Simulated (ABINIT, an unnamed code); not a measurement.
# SnS2 (Berndtite-2T): G0W0 on several meshes in ABINIT, part 2 of 2

Wanted: mesh dependence and cost of G0W0 for SnS2 (Berndtite-2T).

ABINIT 10.8.3; PBE and many-body steps on it, plane waves. Known limits of the many-body steps: not at the basis limit; no spin-orbit coupling; coarse k mesh.

So far. Step 4 (3×3×4): The gap on the mesh goes from 1.73 eV to 2.75 eV, a correction of +1.02 eV. Step 5 (Empty states on the mesh, 3×3×2 mesh, 201 bands): On this mesh the gap is 1.903 eV.

The database entry behind the starting cell differs from later determinations by our own check (c about 0.5 % short), so it need not match the best structure at ambient conditions.

### Step 7. 3×3×2

This step: G0W0 on PBE, plane waves, norm-conserving pseudopotentials.

Contents of run.abi:

```
acell 3*1.0 Angstrom
rprim 
  3.639000000016 -0.000000000004 0.000000000000
  -1.819500000005 3.151466444388 0.000000000000
  0.000000000000 0.000000000000 5.868000000000
ntypat 2
znucl 50 16
natom 3
typat 1 2 2
xred 
  0.000000000000 0.000000000000 0.000000000000
  0.333333333333 0.666666666667 0.250000000000
  0.666666666667 0.333333333333 0.750000000000
pp_dirpath "pseudos"
pseudos "Sn.upf, S.upf"
ecut 38
ngkpt 3 3 2
nshiftk 1
shiftk 0 0 0
kptopt 1
chksymbreak 0
istwfk *1
occopt 1
irdwfk 1
optdriver 4
nband 193
gwcalctyp 0
ecutsigx 38
symsigma 1
nkptgw 2
kptgw 
  0.0000000000 0.0000000000 0.0000000000
  0.3333333333 0.0000000000 0.5000000000
bdgw 
  15 19
  16 19
ecuteps 6.5
irdscr 1
ppmodel 1
indata_prefix "in"
outdata_prefix "out"
tmpdata_prefix "tmp"
```

Launch:

```bash
OMP_NUM_THREADS=1 mpirun -n 8 abinit run.abi > log
```

What it wrote:

```text
.Version 10.8.3 of ABINIT. v10.8.2 released Aug 2026.

 Symmetries : space group P-3 m 1 (#164); Bravais hP (primitive hexag.)
[... echo of the input left out ...]
== DATASET  1 ==================================================================
-   mpi_nproc: 8, omp_nthreads: 1 (-1 if OMP is not activated)

--- !DatasetInfo
iteration_state: {dtset: 1, }
dimensions: {natom: 3, nkpt: 6, mband: 193, nsppol: 1, nspinor: 1, nspden: 1, mpw: 5155, }
cutoff_energies: {ecut:  38.0, pawecutdg:  -1.0, }
electrons: {nelect:   3.40000000E+01, charge:   0.00000000E+00, occopt:   1.00000000E+00, tsmear:   1.00000000E-02, }

 SIGMA: Calculation of the GW corrections

 Based on a program developped by R.W. Godby, V. Olevano, G. Onida, and L. Reining.
 Incorporated in ABINIT by V. Olevano, G.-M. Rignanese, and M. Torrent.
.Using double precision arithmetic ; gwpc =  8

[... cell and pseudopotentials left out ...]
--------------------------------------------------------------------------------

 ==== K-mesh for the wavefunctions ====
 Number of points in the irreducible wedge :     6
[... list of points left out ...]
 Together with 12 symmetry operations and time-reversal symmetry
 yields    18 points in the full Brillouin Zone.

 ==== Q-mesh for screening function ====
 Number of points in the irreducible wedge :     6
[... list of points left out ...]
 Together with 12 symmetry operations and time-reversal symmetry
 yields    18 points in the full Brillouin Zone.

 vcoul_init : cutoff-mode = AUXILIARY_FUNCTION
 q-points for optical limit:   1
     1)      0.000010    0.000020    0.000030
 setmesh: FFT mesh size selected  =    36x   36x   64
          total number of points  =        82944

 Number of electrons calculated from density =   34.0000; Expected =   34.0000
[...]
number of omega for Sigma on real axis              0
 max omega for Sigma on real axis  [eV]           0.00
 zcut for avoiding poles [eV]                     0.10

 EPSILON^-1 parameters (SCR file):
 dimension of the eps^-1 matrix on file            373
 dimension of the eps^-1 matrix used               373
 number of plane-waves for wavefunctions          5155
 number of bands                                   193
 number of q-points in IBZ                           6
 number of frequencies                               2
 number of real frequencies                          1
 number of imag frequencies                          1

 matrix elements of self-energy operator (all in [eV])

 Perturbative Calculation

--- !SelfEnergy_ee
iteration_state: {dtset: 1, }
kpoint     : [   0.000,    0.000,    0.000, ]
spin       : 1
KS_gap     :    1.967
QP_gap     :    2.907
Delta_QP_KS:    0.940
data: !SigmaeeData |
     Band     E0 <VxcDFT>   SigX SigC(E0)      Z dSigC/dE  Sig(E)    E-E0       E
       15   4.476 -13.684 -16.341   1.958   0.770  -0.299 -14.222  -0.538   3.938
       16   4.476 -13.684 -16.341   1.958   0.770  -0.299 -14.222  -0.538   3.938
       17   4.862 -13.523 -16.120   1.855   0.772  -0.295 -14.095  -0.572   4.290
[...]
--- !SelfEnergy_ee
iteration_state: {dtset: 1, }
kpoint     : [   0.333,    0.000,    0.500, ]
spin       : 1
KS_gap     :    2.444
QP_gap     :    3.352
Delta_QP_KS:    0.908
data: !SigmaeeData |
     Band     E0 <VxcDFT>   SigX SigC(E0)      Z dSigC/dE  Sig(E)    E-E0       E
[...]
18   6.765 -12.867  -8.929  -3.504   0.795  -0.258 -12.522   0.345   7.110
       19   9.841 -11.001  -6.263  -4.386   0.804  -0.244 -10.717   0.284  10.125

== END DATASET(S) ==============================================================
================================================================================

 -outvars: echo values of variables after computation  --------
           etotal      0.0000000000E+00
            nband         193
             nkpt           6
          spgroup         164
 [... the other variables as echoed above ...]

 Calculation completed.
```

This step gave:

* G0W0 gap on the points computed: 2.820 eV
* starting gap on the mesh: 1.903 eV
* k of the valence top: 0, 0, 0
* k of the conduction bottom: 0.3333, 0, 0.5
* Z at the valence top: 0.772
* Z at the conduction bottom: 0.795
* least direct G0W0 gap on the computed points: 2.906 eV

Against G0W0 in ABINIT (3×3×4 mesh, 193 bands, screening to 176.9 eV, Godby-Needs plasmon pole), the gap moves by +0.070 eV.

### Step 8. Empty states on the mesh, 6×6×4 mesh, 201 bands

This step: DFT, PBE, plane waves, norm-conserving pseudopotentials.

Changes to run.abi since step 7:

```diff
@@ -16,3 +16,3 @@
 ecut 38
-ngkpt 3 3 2
+ngkpt 6 6 4
 nshiftk 1
@@ -21,20 +21,10 @@
 chksymbreak 0
+irdden 1
 istwfk *1
+nband 201
+prtvol 0
+optdriver 6
+gwr_task "HDIAGO"
+paral_kgb 0
 occopt 1
-irdwfk 1
-optdriver 4
-nband 193
-gwcalctyp 0
-ecutsigx 38
-symsigma 1
-nkptgw 2
-kptgw 
-  0.0000000000 0.0000000000 0.0000000000
-  0.3333333333 0.0000000000 0.5000000000
-bdgw 
-  15 19
-  16 19
-ecuteps 6.5
-irdscr 1
-ppmodel 1
 indata_prefix "in"
```

What it wrote:

```text
[banner, memory and clock lines left out]
.Version 10.8.3 of ABINIT. v10.8.2 released Aug 2026.

 Symmetries : space group P-3 m 1 (#164); Bravais hP (primitive hexag.)
[... echo of the input left out ...]
== DATASET  1 ==================================================================
-   mpi_nproc: 8, omp_nthreads: 1 (-1 if OMP is not activated)

--- !DatasetInfo
iteration_state: {dtset: 1, }
dimensions: {natom: 3, nkpt: 24, mband: 201, nsppol: 1, nspinor: 1, nspden: 1, mpw: 5155, }
cutoff_energies: {ecut:  38.0, pawecutdg:  -1.0, }
[...]
Integrated=    3.4000E+01

 === KS gaps after direct diagonalization ===
 Indirect band gap semiconductor
 Fundamental gap:     1.461 (eV)
   VBM:     4.862 (eV) at k: [ 0.0000E+00,  0.0000E+00,  0.0000E+00]
   CBM:     6.322 (eV) at k: [ 5.0000E-01,  0.0000E+00,  2.5000E-01]
 Direct gap:         1.946 (eV) at k: [ 5.0000E-01,  0.0000E+00,  2.5000E-01]

== END DATASET(S) ==============================================================

 -outvars: echo values of variables after computation  --------
           etotal      0.0000000000E+00
            nband         201
             nkpt          24
          spgroup         164
 [... the other variables as echoed above ...]

 Calculation completed.
```

Numbers from this step:

| Quantity | Value |
| --- | --- |
| gap | 1.461 eV |
| k of the valence top | 0, 0, 0 |
| k of the conduction bottom | 0.5, 0, 0.25 |
| least direct gap | 1.946 eV |
| k points computed | 24 |
| lowest point of the top converged band, above the valence top | 99.2202 eV |

On this mesh the gap is 1.461 eV.

### Step 9. Screening, 6×6×4 mesh, 193 bands, screening to 176.9 eV

This step: RPA screening on PBE, plane waves, norm-conserving pseudopotentials.

Changes to run.abi since step 8:

```diff
@@ -21,10 +21,11 @@
 chksymbreak 0
-irdden 1
 istwfk *1
-nband 201
-prtvol 0
-optdriver 6
-gwr_task "HDIAGO"
-paral_kgb 0
 occopt 1
+irdwfk 1
+optdriver 3
+nband 193
+ecuteps 6.5
+inclvkb 2
+awtr 1
+symchi 1
 indata_prefix "in"
```

What it wrote:

```text
.Version 10.8.3 of ABINIT. v10.8.2 released Aug 2026.

 Symmetries : space group P-3 m 1 (#164); Bravais hP (primitive hexag.)
[... echo of the input left out ...]
== DATASET  1 ==================================================================
-   mpi_nproc: 8, omp_nthreads: 1 (-1 if OMP is not activated)

--- !DatasetInfo
iteration_state: {dtset: 1, }
dimensions: {natom: 3, nkpt: 24, mband: 193, nsppol: 1, nspinor: 1, nspden: 1, mpw: 5155, }
cutoff_energies: {ecut:  38.0, pawecutdg:  -1.0, }
[...]
--------------------------------------------------------------------------------
[... chi0 elements left out ...]
 For q-point:  0.000010 0.000020 0.000030
  dielectric constant =   7.7190
  dielectric constant without local fields =   9.2162

  Average fulfillment of the sum rule on Im[epsilon] for q-point    1 :     74.97  [%]
[... wings left out ...]
  q-point number  2        q = ( 0.166667, 0.000000, 0.000000) [r.l.u.]
--------------------------------------------------------------------------------
[... chi0 elements left out ...]
  Average fulfillment of the sum rule on Im[epsilon] for q-point    2 :     83.20  [%]

 [... 22 further q-points ...]
```

Numbers from this step:

- ε∞ with local fields, on this mesh, along the program's q direction: 7.719
- the same without local fields: 9.216
- plasma frequency: 26.39 eV
- plane waves in the screening matrix: 373

### Step 10. 6×6×4

This step: G0W0 on PBE, plane waves, norm-conserving pseudopotentials.

Changes to run.abi since step 9:

```diff
@@ -24,8 +24,17 @@
 irdwfk 1
-optdriver 3
+optdriver 4
 nband 193
+gwcalctyp 0
+ecutsigx 38
+symsigma 1
+nkptgw 2
+kptgw 
+  0.0000000000 0.0000000000 0.0000000000
+  0.5000000000 0.0000000000 0.2500000000
+bdgw 
+  15 19
+  16 19
 ecuteps 6.5
-inclvkb 2
-awtr 1
-symchi 1
+irdscr 1
+ppmodel 1
 indata_prefix "in"
```

What it wrote:

```text
.Version 10.8.3 of ABINIT. v10.8.2 released Aug 2026.

 Symmetries : space group P-3 m 1 (#164); Bravais hP (primitive hexag.)
[... echo of the input left out ...]
== DATASET  1 ==================================================================
-   mpi_nproc: 8, omp_nthreads: 1 (-1 if OMP is not activated)

--- !DatasetInfo
iteration_state: {dtset: 1, }
dimensions: {natom: 3, nkpt: 24, mband: 193, nsppol: 1, nspinor: 1, nspden: 1, mpw: 5155, }
cutoff_energies: {ecut:  38.0, pawecutdg:  -1.0, }
[...]
Band     E0 <VxcDFT>   SigX SigC(E0)      Z dSigC/dE  Sig(E)    E-E0       E
[...]
18   6.322 -12.610  -9.082  -3.227   0.797  -0.255 -12.370   0.240   6.562
       19   9.433 -10.772  -6.336  -4.185   0.805  -0.242 -10.570   0.202   9.635

== END DATASET(S) ==============================================================
================================================================================

 -outvars: echo values of variables after computation  --------
           etotal      0.0000000000E+00
            nband         193
             nkpt          24
          spgroup         164
 [... the other variables as echoed above ...]

 Calculation completed.
```

This step gave:

```
G0W0 gap on the points computed              : 2.466 eV
starting gap on the mesh                     : 1.461 eV
k of the valence top                         : 0, 0, 0
k of the conduction bottom                   : 0.5, 0, 0.25
least direct G0W0 gap on the computed points : 2.902 eV
```

Against G0W0 in ABINIT (3×3×4 mesh, 193 bands, screening to 176.9 eV, Godby-Needs plasmon pole), the gap moves by −0.284 eV.

### Step 11. Side by side

```csv
run,mesh,bands,screening cutoff (eV),DFT gap (eV),gap on the mesh (eV),direct (eV),ε∞ used
3×3×4,3×3×4,193,176.9,1.733,2.750,2.989,10.85
3×3×2,3×3×2,193,176.9,1.903,2.820,2.906,11.04
6×6×4,6×6×4,193,176.9,1.461,2.466,2.902,7.72
```

### Step 12. What came out

| Item | Value |
| --- | --- |
| 3×3×4 | 2.750 eV |
| 3×3×2 | 2.820 eV |
| 6×6×4 | 2.466 eV |
| known limits | not at the basis limit; no spin-orbit coupling; coarse k mesh |

**Reading.** 3×3×2: +0.070 eV against 3×3×4, +0.171 eV of it in the start. 6×6×4: −0.284 eV against 3×3×4, −0.272 eV of it in the start. Bands and cutoff are finite, so the gap is not at the basis limit. The miss can reach some tenths of an eV and take either sign; the mesh is an error of its own. In the G0W0 runs levels were corrected at 2 k points alone, so a gap called «on the mesh» is the least over those, and an edge elsewhere would be missed. A denser mesh or path gives a starting gap of 1.42 eV: the GW mesh misses a band edge, so its gaps are not the fundamental one. The 3×3×4 mesh is coarse for this cell, which bears on the long-range parts of exchange and screening. The many-body steps are scalar-relativistic: spin-orbit coupling is not in them.

[Paths, hosts, dates, memory and timing lines, banners, echoed tables and standing remarks are left out of the program output.]

[Logs are printed without paths, hosts, clocks, repeated set-up lines and the standing remarks that a program may print on its own settings, such as how far it seeks lower states.]

[Runs of the session that timed out or met a known fault of the program may be left out.]

[Hosts, paths, dates, database ids (printed as entryN), source tags and the programs' standing remarks are cut or masked in the printed files.]

[G0W0 gaps are taken among the corrected bands and points alone; a level outside them can change the order at an edge.]

[Where the unnamed code stands beside ABINIT at settings called matched, ABINIT's density can come from a denser mesh and the files from another edition; pairs whose starting gaps differed by over 0.03 eV were left out, so agreement reads better than it is.]
